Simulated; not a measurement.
# V_O-H in LuAsO4 (I4_1/amd), charge +2

How does the lattice of LuAsO4 (I4_1/amd) respond to V_O-H at charge +2, and which states lie at the filling edge? The model is a cell of 24 host atoms with 1 O taken out and 1 H put in.

Main program and level: unnamed code; plane-wave PAW DFT, LDA; relaxation and single points of a defect supercell at fixed charge in a uniform background.

## (1) The structure

The cell holds 24 atoms: 4 Lu, 4 As, 15 O and 1 H. Its edges and angles: a = 6.870 Å, b = 6.870 Å, c = 6.169 Å, α = 90.0°, β = 90.0°, γ = 90.0°. It derives from LuAsO4 (space group I4_1/amd). Nearest the centre at fractional (0.184, 0.500, 0.570): H24 at 0.01 Å, As5 at 1.68 Å, Lu2 at 2.21 Å, Lu3 at 2.34 Å, O12 at 2.53 Å, O22 at 2.57 Å, O20 at 2.85 Å, O18 at 2.85 Å. The cell carries charge +2.

Screening for the image-charge correction: ε∞ = (3.56, 3.56, 4.07), ε0 = (9.12, 9.12, 10.40), computed on the host (DFPT, PBEsol, on the LDA cell), and a cell off the functional's own equilibrium shifts the ionic part.

The cell's shortest repeat is 6.2 Å.

Spin is on, and the cell's moment is fixed at 1 μB.

## (2) Relaxation, LDA

The atoms start from small random displacements, which break the site symmetry. Forces are taken at one point at (¼, ¼, ¼). The cell holds 2 electrons fewer than the neutral one, with a uniform background that keeps it neutral on the whole. The electron count is odd, so at least one spin is unpaired; this run locks the moment at 1 μB.

A first try with fixed occupations did not converge (60 cycles in all, 14 s). This run has a Fermi–Dirac width of 0.01 eV.

qp2_M1.relax_smeared/input.yaml

```yaml
crystal:
  lattice:
    - [6.86963235, 0.0, 0.0]
    - [0.0, 6.86963235, 0.0]
    - [0.0, 0.0, 6.16900656]
  atoms:
    - { symbol: Lu, position: [0.0, 0.0, 0.0] }
    - { symbol: Lu, position: [0.5, 0.5, 0.5] }
    - { symbol: Lu, position: [0.0, 0.5, 0.25] }
    - { symbol: Lu, position: [0.5, 0.0, 0.75] }
    - { symbol: As, position: [0.0, 0.5, 0.75] }
    - { symbol: As, position: [0.5, 0.0, 0.25] }
    - { symbol: As, position: [0.0, 0.0, 0.5] }
    - { symbol: As, position: [0.5, 0.5, 0.0] }
    - { symbol: O, position: [0.0, 0.18394508, 0.31995987] }
    - { symbol: O, position: [0.5, 0.68394508, 0.81995987] }
    - { symbol: O, position: [0.31605492, 0.0, 0.06995987] }
    - { symbol: O, position: [0.81605492, 0.5, 0.56995987] }
    - { symbol: O, position: [0.18394508, 0.5, 0.56995987] }
    - { symbol: O, position: [0.68394508, 0.0, 0.06995987] }
    - { symbol: O, position: [0.0, 0.81605492, 0.31995987] }
    - { symbol: O, position: [0.5, 0.31605492, 0.81995987] }
    - { symbol: O, position: [0.18394508, 0.0, 0.68004013] }
    - { symbol: O, position: [0.68394508, 0.5, 0.18004013] }
    - { symbol: O, position: [0.0, 0.31605492, 0.93004013] }
    - { symbol: O, position: [0.5, 0.81605492, 0.43004013] }
    - { symbol: O, position: [0.0, 0.68394508, 0.93004013] }
    - { symbol: O, position: [0.5, 0.18394508, 0.43004013] }
    - { symbol: O, position: [0.31605492, 0.5, 0.18004013] }
    - { symbol: O, position: [0.81605492, 0.0, 0.68004013] }
  supercell: [1, 1, 1]
  defects:
    - { vacancy: 12 }
    - { interstitial: { symbol: H, position: [0.184974, 0.5, 0.569797] } }
total_charge: 2
basis:
  ecutwfc: 420
  xc_grid: 2
hamiltonian:
  xc: lda
  pseudopotentials: { kind: paw, paw: { folder: soft_1 }, xc_functional: pbe }
kpoints:
  mp_grid: { grid: [1, 1, 1], shift: [0.25, 0.25, 0.25] }
magnetization:
  spin_polarized: true
  initial_magnetization: 1
  spin_locking: { lock_magnetization: hard }
scf:
  occupations: { method: fermi_dirac, width: 0.01 }
  max_iter: 60
output:
  forces: true
  charged_corrections:
    epsilon: [3.56, 3.56, 4.07]
    static_epsilon: [9.12, 9.12, 10.4]
    defect_position: [0.183945, 0.5, 0.56996]
relax:
  f_tol: 0.02
  max_steps: 80
  random_displacement: { seed: 1872 }
checkpoint:
  write: "../qp2_M1.relax_smeared.run"
  compress: false
  write_wavefunctions: true
  write_every: 100000
```

Command:

```bash
dft run input.yaml --threads 4 --pin off --max-ram 15073MiB --backend cpu --events-out ev --progress --plain --runs-dir out
```

Numbers of over 12 decimals in the logs are rounded to 6 here.

What it wrote:

```text
[... repeated set-up lines and file paths are left out, and long positions are rounded to six places ...]
Warning: where an SCF of this run starts from atoms to list the orders of its open shells, Lu (sites 0, 1, 2, 3, from 0) starts with 0.05 μB on its 4f shell, in the place of the 0.04 μB that the deck gives it: an open f shell starts with all that it can hold [...]
Engine: dft, aarch64-unknown-linux-gnu
Pseudopotentials: kind: paw
Pseudopotential: Lu, paw, valence charge 25, recommended cutoff 420 eV (normal), soft_1/Lu.paw
Pseudopotential: As, paw, valence charge 15, recommended cutoff 420 eV (normal), soft_1/As.paw
Pseudopotential: O, paw, valence charge 6, recommended cutoff 420 eV (normal), soft_1/O.paw
Pseudopotential: H, paw, valence charge 1, recommended cutoff 420 eV (normal), soft_1/H.paw
Functional definition: SPW92
  exchange = slater_x
  correlation = pw_c
Crystal: 24 atoms, lattice volume = 291.127 Å³
Basis set: ecut = 420 eV, 5713 PW (Γ), exchange–correlation on 96×96×90 points (8 copies of the dense FFT grid, shifted against one another)
Bands: 150, of which v1, the nominal top of the filled ones, is band 125 counted from 1 (124 counted from 0)
Symmetry: 1 space group operations
k-points: 1
Non-local potential: Lu, projectors of the file, l = 0: 3, l = 1: 2, l = 2: 2, l = 3: 3
Non-local potential: As, projectors of the file, l = 0: 2, l = 1: 2, l = 2: 3, l = 3: 1
Non-local potential: O, projectors of the file, l = 0: 2, l = 1: 2, l = 2: 1
Non-local potential: H, projectors of the file, l = 0: 2, l = 1: 1
PAW form: soft (Blöchl's): semilocal exchange-correlation on the pseudo side does not see the compensation charge
PAW frozen core: Lu, regenerated for the run's functional, and the local potential with it (the file was generated under x = pbe(κ = 0.804, μ = 0.219515), c = pbe(β = 0.066725))
PAW frozen core: As, regenerated for the run's functional, and the local potential with it (the file was generated under x = pbe(κ = 0.804, μ = 0.219515), c = pbe(β = 0.066725))
PAW frozen core: O, regenerated for the run's functional, and the local potential with it (the file was generated under x = pbe(κ = 0.804, μ = 0.219515), c = pbe(β = 0.066725))
PAW one-centre angular grid: Lu, 590 points (default); XC on 64 Gauss nodes
PAW one-centre angular grid: As, 590 points (default); XC on 64 Gauss nodes
PAW one-centre angular grid: O, 110 points (default); XC on 64 Gauss nodes
PAW one-centre angular grid: H, 110 points (default); XC on 64 Gauss nodes
Initial density: superposition of atomic densities (chi_scale 0.1, normalization cell, long waves kept (reshape's long-wave potential 0.14 eV rms))
Starting moments: Σ|m| = 1 μB on 24 of 24 sites
Initial wavefunctions: pseudopotential atomic-orbital guess
Functional: x = slater, c = lda
SCF iter   1: F=—  HF=-85453.576234 eV  |F-HF|=—  |Δ(HF+E_count)|=         —  Δρ=7.98e-2 (↑7.39e-2 ↓7.98e-2)  dr2=1.25e2  dr2_m=8.90e-2  M=1.000 μB ∫|m|=1.044 μB  β_m=0.30  ethr=3.10e-3  ⟨swp⟩=5.0  Hψ=1210  notcnv=0  defer=8
preconditioner: auto → Resta (q_TF=auto, 2.658 Å⁻¹)  ε∞=5.3  [insulator: Δε(μ)=0.242 eV  Ē_g=14.003 eV  σ=0.010 eV  W_gap=1.00  n_scr=84 (ndim 8)  ℏωp=29.0 eV  f_vac=0.017  D(μ)=0.00/eV (n_scr^D=0)  ε∞_Penn≈5.3]
spin=Collinear: Resta preconditioning applied to the charge; magnetization (m = ρ↑ − ρ↓) channel mixes plain (no charge-response kernel on spin).
SCF iter   2: F=—  HF=-85438.136872 eV  |F-HF|=—  |Δ(HF+E_count)|=    1.54e1  Δρ=4.56e-2 (↑4.25e-2 ↓4.56e-2)  dr2=4.42e1  dr2_m=5.08e-2  M=1.000 μB ∫|m|=1.060 μB  β_m=0.46  ethr=3.10e-3  ⟨swp⟩=4.0  Hψ=760  notcnv=0  defer=42
SCF iter   3: F=—  HF=-85443.184604 eV  |F-HF|=—  |Δ(HF+E_count)|=    5.05e0  Δρ=1.85e-2 (↑1.79e-2 ↓1.85e-2)  dr2=5.91e0  dr2_m=1.18e-2  M=1.000 μB ∫|m|=1.084 μB  β_m=0.45  ethr=3.10e-3  ⟨swp⟩=5.0  Hψ=634  notcnv=0  defer=38
SCF iter   4: F=—  HF=-85445.669465 eV  |F-HF|=—  |Δ(HF+E_count)|=    2.48e0  Δρ=8.58e-3 (↑8.50e-3 ↓8.58e-3)  dr2=8.75e-1  dr2_m=6.27e-3  M=1.000 μB ∫|m|=1.087 μB  β_m=0.67  ethr=2.37e-3  ⟨swp⟩=4.0  Hψ=876  notcnv=0  defer=38
SCF iter   5: F=—  HF=-85447.000241 eV  |F-HF|=—  |Δ(HF+E_count)|=         —  Δρ=4.87e-3 (↑3.68e-3 ↓4.87e-3)  dr2=1.88e-1  dr2_m=5.58e-3  M=1.000 μB ∫|m|=1.086 μB  β_m=0.67  ethr=3.51e-4  ⟨swp⟩=4.0  Hψ=632  notcnv=0  defer=38
Mixer restart at iter 5: flushing history
SCF iter   6: F=—  HF=-85447.112980 eV  |F-HF|=—  |Δ(HF+E_count)|=         —  Δρ=8.83e-3 (↑3.86e-3 ↓8.83e-3)  dr2=2.84e-1  dr2_m=2.75e-2  M=1.000 μB ∫|m|=1.083 μB  β_m=0.67  ethr=7.56e-5  ⟨swp⟩=5.0  Hψ=838  notcnv=0  defer=38
Mixer restart at iter 6: flushing history
SCF iter   7: F=—  HF=-85447.238460 eV  |F-HF|=—  |Δ(HF+E_count)|=   1.25e-1  Δρ=6.35e-3 (↑2.45e-3 ↓6.35e-3)  dr2=1.55e-1  dr2_m=1.41e-2  M=1.000 μB ∫|m|=1.086 μB  β_m=0.38  ethr=7.56e-5  ⟨swp⟩=4.0  Hψ=741  notcnv=0  defer=38
SCF iter   8: F=—  HF=-85447.056220 eV  |F-HF|=—  |Δ(HF+E_count)|=   1.82e-1  Δρ=1.52e-3 (↑1.01e-3 ↓1.52e-3)  dr2=1.41e-2  dr2_m=1.59e-3  M=1.000 μB ∫|m|=1.082 μB  β_m=0.63  ethr=6.23e-5  ⟨swp⟩=3.0  Hψ=707  notcnv=0  defer=38
SCF iter   9: F=—  HF=-85447.048501 eV  |F-HF|=—  |Δ(HF+E_count)|=   7.72e-3  Δρ=6.21e-4 (↑4.39e-4 ↓6.21e-4)  dr2=3.26e-3  dr2_m=1.43e-4  M=1.000 μB ∫|m|=1.082 μB  β_m=0.72  ethr=5.65e-6  ⟨swp⟩=4.0  Hψ=645  notcnv=0  defer=38
SCF iter  10: F=—  HF=-85447.048826 eV  |F-HF|=—  |Δ(HF+E_count)|=   3.25e-4  Δρ=3.21e-4 (↑2.07e-4 ↓3.21e-4)  dr2=7.82e-4  dr2_m=2.06e-5  M=1.000 μB ∫|m|=1.083 μB  β_m=0.70  ethr=1.31e-6  ⟨swp⟩=2.0  Hψ=562  notcnv=0  defer=38
SCF iter  11: F=—  HF=-85447.048972 eV  |F-HF|=—  |Δ(HF+E_count)|=   1.46e-4  Δρ=3.11e-4 (↑1.69e-4 ↓3.11e-4)  dr2=5.50e-4  dr2_m=2.56e-5  M=1.000 μB ∫|m|=1.083 μB  β_m=0.56  ethr=3.14e-7  ⟨swp⟩=3.0  Hψ=790  notcnv=0  defer=38
SCF iter  12: F=—  HF=-85447.048692 eV  |F-HF|=—  |Δ(HF+E_count)|=   2.80e-4  Δρ=1.16e-4 (↑7.92e-5 ↓1.16e-4)  dr2=1.13e-4  dr2_m=2.35e-6  M=1.000 μB ∫|m|=1.083 μB  β_m=0.60  ethr=2.21e-7  ⟨swp⟩=2.0  Hψ=545  notcnv=0  defer=38
SCF iter  13: F=—  HF=-85447.048648 eV  |F-HF|=—  |Δ(HF+E_count)|=   4.35e-5  Δρ=6.90e-5 (↑2.92e-5 ↓6.90e-5)  dr2=2.87e-5  dr2_m=2.29e-6  M=1.000 μB ∫|m|=1.083 μB  β_m=0.51  ethr=4.54e-8  ⟨swp⟩=3.0  Hψ=574  notcnv=0  defer=38
SCF iter  14: F=—  HF=-85447.048638 eV  |F-HF|=—  |Δ(HF+E_count)|=   1.07e-5  Δρ=2.43e-5 (↑1.54e-5 ↓2.43e-5)  dr2=4.25e-6  dr2_m=2.40e-7  M=1.000 μB ∫|m|=1.083 μB  β_m=0.55  ethr=1.15e-8  ⟨swp⟩=3.0  Hψ=605  notcnv=0  defer=38
[...]
SCF iter   8: F=—  HF=-85448.559689 eV  |F-HF|=—  |Δ(HF+E_count)|=   2.53e-8  Δρ=1.74e-6 (↑1.52e-6 ↓1.74e-6)  dr2=1.84e-8  dr2_m=1.77e-9  M=1.000 μB ∫|m|=1.091 μB  β_m=0.59  ethr=4.18e-11  ⟨swp⟩=2.5  Hψ=551  notcnv=0  defer=38
iter 9 did not close the SCF: its close was put off for a magnetic moment that had not settled (scf_convergence_deferred on its scf_iter line)
SCF iter   9: F=-85448.559688 eV  HF=-85448.559689 eV  |F-HF|=4.04e-8  |Δ(HF+E_count)|=   2.47e-9  Δρ=3.14e-6 (↑7.58e-7 ↓3.14e-6)  dr2=3.88e-8  dr2_m=5.19e-9  M=1.000 μB ∫|m|=1.091 μB  β_m=0.51  ethr=7.38e-12  ⟨swp⟩=3.0  Hψ=1498  notcnv=0
iter 10 did not close the SCF: its close was put off for a magnetic moment that had not settled (scf_convergence_deferred on its scf_iter line)
SCF iter  10: F=-85448.559689 eV  HF=-85448.559689 eV  |F-HF|=5.91e-9  |Δ(HF+E_count)|=   4.22e-9  Δρ=1.59e-6 (↑3.88e-7 ↓1.59e-6)  dr2=8.07e-9  dr2_m=1.45e-9  M=1.000 μB ∫|m|=1.091 μB  β_m=0.60  ethr=7.38e-12  ⟨swp⟩=3.0  Hψ=1162  notcnv=0
iter 11 did not close the SCF: its close was put off for a magnetic moment that had not settled (scf_convergence_deferred on its scf_iter line)
SCF iter  11: F=-85448.559689 eV  HF=-85448.559689 eV  |F-HF|=2.18e-9  |Δ(HF+E_count)|=  2.33e-10  Δρ=9.47e-7 (↑1.66e-7 ↓9.47e-7)  dr2=2.91e-9  dr2_m=5.37e-10  M=1.000 μB ∫|m|=1.091 μB  β_m=0.80  ethr=3.24e-12  ⟨swp⟩=3.0  Hψ=913  notcnv=0
SCF iter  12: F=-85448.559689 eV  HF=-85448.559689 eV  |F-HF|=4.95e-10  |Δ(HF+E_count)|=  5.82e-11  Δρ=3.02e-7 (↑1.00e-7 ↓3.02e-7)  dr2=3.95e-10  dr2_m=3.89e-11  M=1.000 μB ∫|m|=1.091 μB  ethr=1.17e-12  ⟨swp⟩=2.0  Hψ=1027  notcnv=0
SCF 8 converged in 12 iterations: F = -85448.559689 eV  dr2 = 3.95e-10
relax step   8: F+E_penalty+E_count = -85448.55968853 eV  Δ(F+E_penalty+E_count) = -1.825e-4 eV  max|allowed force component| = 1.103e-2 eV/Å  Δτ_max = 0.0095 Å  (12 SCF iters, accepted)
NSCF: frozen V_eff on 1 k-points
the band table was solved once a step of the walk had ended and its energy, with any forces and stress, was formed, with the checks that follow a solve (1288 applications of the Hamiltonian). They found nothing against the state; [...]
SCF converged after 12 iterations
Stability checked in part: among states of this total moment the steps that led to this state did not find it unstable. No probe was made; neither looks for a lower state of another moment (fixed_total_moment; see scf.lower_state_search)
Magnetization: 1.0000 μB (125.0000 up, 124.0000 down)
Absolute magnetization: 1.0944 μB (∫|ρ↑−ρ↓|, with the PAW one-centre terms)
Spin contamination: 0.0009 ħ² per cell (⟨S²⟩ above its minimum at these occupations)
Per-site moments (μB) at R_I (Å): [(0.025894, 0.912401), (0.010066, 0.886372), (0.010990, 0.891530), [... 21 left out ...]
Free energy (F): -85448.559689 eV
Harris-Foulkes:  -85448.559689 eV  (|F-HF|=4.95e-10)
Internal energy: -85448.556053 eV  (E = F + TS)
E sigma→0 (E₀):  -85448.557871 eV
Entropy (-TS):   -0.003636 eV (-0.151 meV/atom)
Fermi energy:    7.983611 (↑ 10.176545, ↓ 7.983609) eV
--- Per-component energies (eV) ---
  E_band       = -1243.093084
  E_kinetic    = 4580.894125
  E_local      = -42496.601731  (includes V_loc(G=0)·N_el)
  E_nonlocal   = 2032.259652
  E_hartree    = 18680.786909
  E_xc         = -2151.925377
  E_vxc        = -2652.052165  (∫ρ·V_xc dr)
  E_paw        = -38741.231466  (= ΣΔE_a)
  E_vpaw       = -69.178093  (= ΣTr[D̂ρ^β])
  E_aug_tail   = 0.010771  (compensation charges beyond the density's cutoff)
  E_ewald      = -27371.776754
  E_core_change = 19.027818  (= ΣΔE_core)
  E_smearing   = -0.003636  (= −TS)
  E_closure    = -0.000000  (closes the sum)
  E_deformation_potential = 35.554848  (in the stress; not in F)
  Σ components = -85448.559689   (vs F -85448.559689, Δ=0.00e0)
--- Forces (eV/Å), atoms counted from 1 ---
  atom   1  Lu     0.00508241    -0.00328287    -0.00075637
  atom   2  Lu     0.00037144    -0.00044318    -0.00342760
  atom   3  Lu    -0.00391063    -0.00077601     0.00165505
  atom   4  Lu    -0.00152972    -0.00211569     0.00340104
  atom   5  As    -0.01102553    -0.00062357     0.00336288
  atom   6  As     0.00074226    -0.00623059     0.00738182
  atom   7  As    -0.00012689    -0.00127738     0.00070184
  atom   8  As     0.00082779     0.00337797    -0.00343480
  atom   9  O     -0.00404811     0.00103663     0.00509042
  atom  10  O     -0.00077120    -0.00132815     0.00305034
  atom  11  O     -0.00078423     0.00564159     0.00047136
  atom  12  O      0.00297161     0.00414197    -0.00313373
  atom  13  O     -0.00165315     0.00083476    -0.00624089
  atom  14  O      0.00040885    -0.00241275    -0.00184559
  atom  15  O     -0.00028275     0.00134598    -0.00231279
  atom  16  O      0.00077325    -0.00063067     0.00108669
  atom  17  O      0.00412675    -0.00022619    -0.00011374
  atom  18  O      0.00081066    -0.00101336     0.00088125
  atom  19  O      0.00086985     0.00333312     0.00109304
  atom  20  O      0.00067011    -0.00076697     0.00027273
  atom  21  O     -0.00107431    -0.00038319    -0.00201432
  atom  22  O     -0.00153122     0.00150100     0.00251537
  atom  23  O      0.00257761     0.00145792    -0.00254838
  atom  24  H      0.00650391    -0.00117124    -0.00514877
  max |Σ_I F_I| component: 1.32e-5 eV/Å
--- Charged-cell corrections in eV (Makov–Payne, q = +2.000 e, ε = [9.120, 9.120, 10.400]) ---
  F (periodic)     = -85448.559689  (uncorrected; the corrections below are reported, never added to it)
  E_corr1          = +1.280825  (monopole, q²α_M/2ε̄L, of the cell on which ε is isotropic)
  F Makov-Payne    = -85447.278863  (F + E_corr1; no measured alignment; for a localised charge, not one spread in a band: unchecked)
  no potential alignment in this run, which stands beside a crystal: run the host's input off dft write-host-input, and read the two finished runs by dft place-levels (neither reads a slab, a wire or a sheet, whose cell leaves a vacuum)
--- Band table (eV) ---
  k-point 0 ↑: bands = ["-44.7283", "-44.5252", "-44.4501", "-44.4170", [... 142 left out ...] "17.3140", "17.4251", "17.5677", "17.6921"]
  k-point 0 ↓: bands = ["-44.7250", "-44.5215", "-44.4409", "-44.4051", [... 142 left out ...] "17.3489", "17.4498", "17.5926", "17.7193"]
--- Relaxed structure (8 steps of the walk, 8 accepted, 0 SCFs on fresh bases) ---
  F+E_penalty+E_count = -85448.55968853 eV   max|allowed force component| = 1.103e-2 eV/Å
  atoms:
    - { symbol: Lu, position: [0.003561, 0.000489, -0.000871] }
    - { symbol: Lu, position: [0.524493, 0.500949, 0.498765] }
    - { symbol: Lu, position: [-0.012992, 0.498740, 0.227999] }
    - { symbol: Lu, position: [0.500440, 0.000163, 0.753224] }
    - { symbol: As, position: [0.003468, 0.504533, 0.747325] }
    - { symbol: As, position: [0.505453, -0.000991, 0.254199] }
    - { symbol: As, position: [0.003283, -0.000409, 0.496869] }
    - { symbol: As, position: [0.482160, 0.498296, 0.004566] }
    - { symbol: O, position: [0.012873, 0.186749, 0.320497] }
    - { symbol: O, position: [0.481836, 0.682434, 0.821714] }
    - { symbol: O, position: [0.319065, 0.002831, 0.074980] }
    - { symbol: O, position: [0.833349, 0.497215, 0.553704] }
    - { symbol: O, position: [0.687544, 0.004298, 0.071512] }
    - { symbol: O, position: [0.005319, 0.812247, 0.319807] }
    - { symbol: O, position: [0.475319, 0.320095, 0.814855] }
    - { symbol: O, position: [0.184354, -0.011891, 0.681426] }
    - { symbol: O, position: [0.676727, 0.492596, 0.170457] }
    - { symbol: O, position: [0.005373, 0.314922, 0.917632] }
    - { symbol: O, position: [0.506439, 0.814828, 0.433687] }
    - { symbol: O, position: [-0.016161, 0.685715, 0.926963] }
    - { symbol: O, position: [0.501357, 0.184477, 0.435074] }
    - { symbol: O, position: [0.308795, 0.501056, 0.201372] }
    - { symbol: O, position: [0.816360, 0.005023, 0.674677] }
    - { symbol: H, position: [0.191938, 0.524724, 0.620616] }
```

Run time: 63 s. Hardware: 4 threads of Arm Neoverse V2, shared host; peak memory 0.82 GiB; 4 min of CPU time.

The steps of the relaxation:

| step | energy less that of the first step (eV) | largest force component (eV/Å) |
| --- | --- | --- |
| 1 | 0.0000 | 4.2552 |
| 2 | -1.1016 | 2.0755 |
| 3 | -1.4268 | 0.8508 |
| 4 | -1.5025 | 0.2172 |
| 5 | -1.5036 | 0.2022 |
| 6 | -1.5106 | 0.0248 |
| 7 | -1.5109 | 0.0207 |
| 8 | -1.5111 | 0.0110 |

The atoms that moved most (Å, from the sites as typed, ahead of the random displacement, the mean shift of all atoms taken out):

| atom | dx | dy | dz | length |
| --- | --- | --- | --- | --- |
| H24 | 0.048 | 0.164 | 0.308 | 0.352 |
| O15 | -0.169 | 0.022 | -0.037 | 0.175 |
| Lu2 | 0.168 | 0.001 | -0.013 | 0.169 |
| Lu3 | -0.089 | -0.014 | -0.141 | 0.168 |
| O12 | 0.119 | -0.025 | -0.106 | 0.161 |
| O22 | -0.050 | 0.002 | 0.126 | 0.136 |
| O10 | -0.125 | -0.016 | 0.005 | 0.126 |
| As8 | -0.122 | -0.017 | 0.023 | 0.126 |

Final coordinates:

```xyz
24
Lattice="6.8696 0.0000 0.0000 0.0000 6.8696 0.0000 0.0000 0.0000 6.1690" Properties=species:S:1:pos:R:3 pbc="T T T"
Lu    0.0245    0.0034   -0.0054
Lu    3.6031    3.4413    3.0769
Lu   -0.0893    3.4262    1.4065
Lu    3.4378    0.0011    4.6466
As    0.0238    3.4660    4.6103
As    3.4723   -0.0068    1.5682
As    0.0226   -0.0028    3.0652
As    3.3123    3.4231    0.0282
O     0.0884    1.2829    1.9771
O     3.3100    4.6881    5.0692
O     2.1919    0.0194    0.4626
O     5.7248    3.4157    3.4158
O     4.7232    0.0295    0.4412
O     0.0365    5.5798    1.9729
O     3.2653    2.1989    5.0268
O     1.2664   -0.0817    4.2037
O     4.6489    3.3840    1.0515
O     0.0369    2.1634    5.6609
O     3.4790    5.5976    2.6754
O    -0.1110    4.7106    5.7184
O     3.4441    1.2673    2.6840
O     2.1213    3.4421    1.2423
O     5.6081    0.0345    4.1621
H     1.3185    3.6047    3.8286
```

The largest force component ends at 0.0110 eV/Å, within the tolerance of 0.02 eV/Å. The energy fell by 1.51 eV, counted from the randomly displaced start.

Neighbours of the ideal centre at the end:

| atom | distance (Å) |
| --- | --- |
| H24 | 0.360 |
| As5 | 1.654 |
| Lu2 | 2.380 |
| O12 | 2.411 |
| O22 | 2.430 |
| Lu3 | 2.506 |
| O18 | 2.779 |
| O15 | 2.796 |

Neighbours of the added atoms: H24: As5 1.52, Lu2 2.41, O12 2.50 Å.

(Continued in part 2 of 3.)

[Logs are printed without paths, hosts, clocks, repeated set-up lines and the standing remarks that a program may print on its own settings, such as how far it seeks lower states.]

[Hosts, paths, dates, database ids (printed as entryN), source tags and the programs' standing remarks are cut or masked in the printed files.]

[A defect's name tells the site on which it was built; relaxed atoms can leave that site.]

[For some hosts the program warned that the k-mesh of the response run may be too coarse for force constants and the static dielectric constant; such warnings are not shown here.]
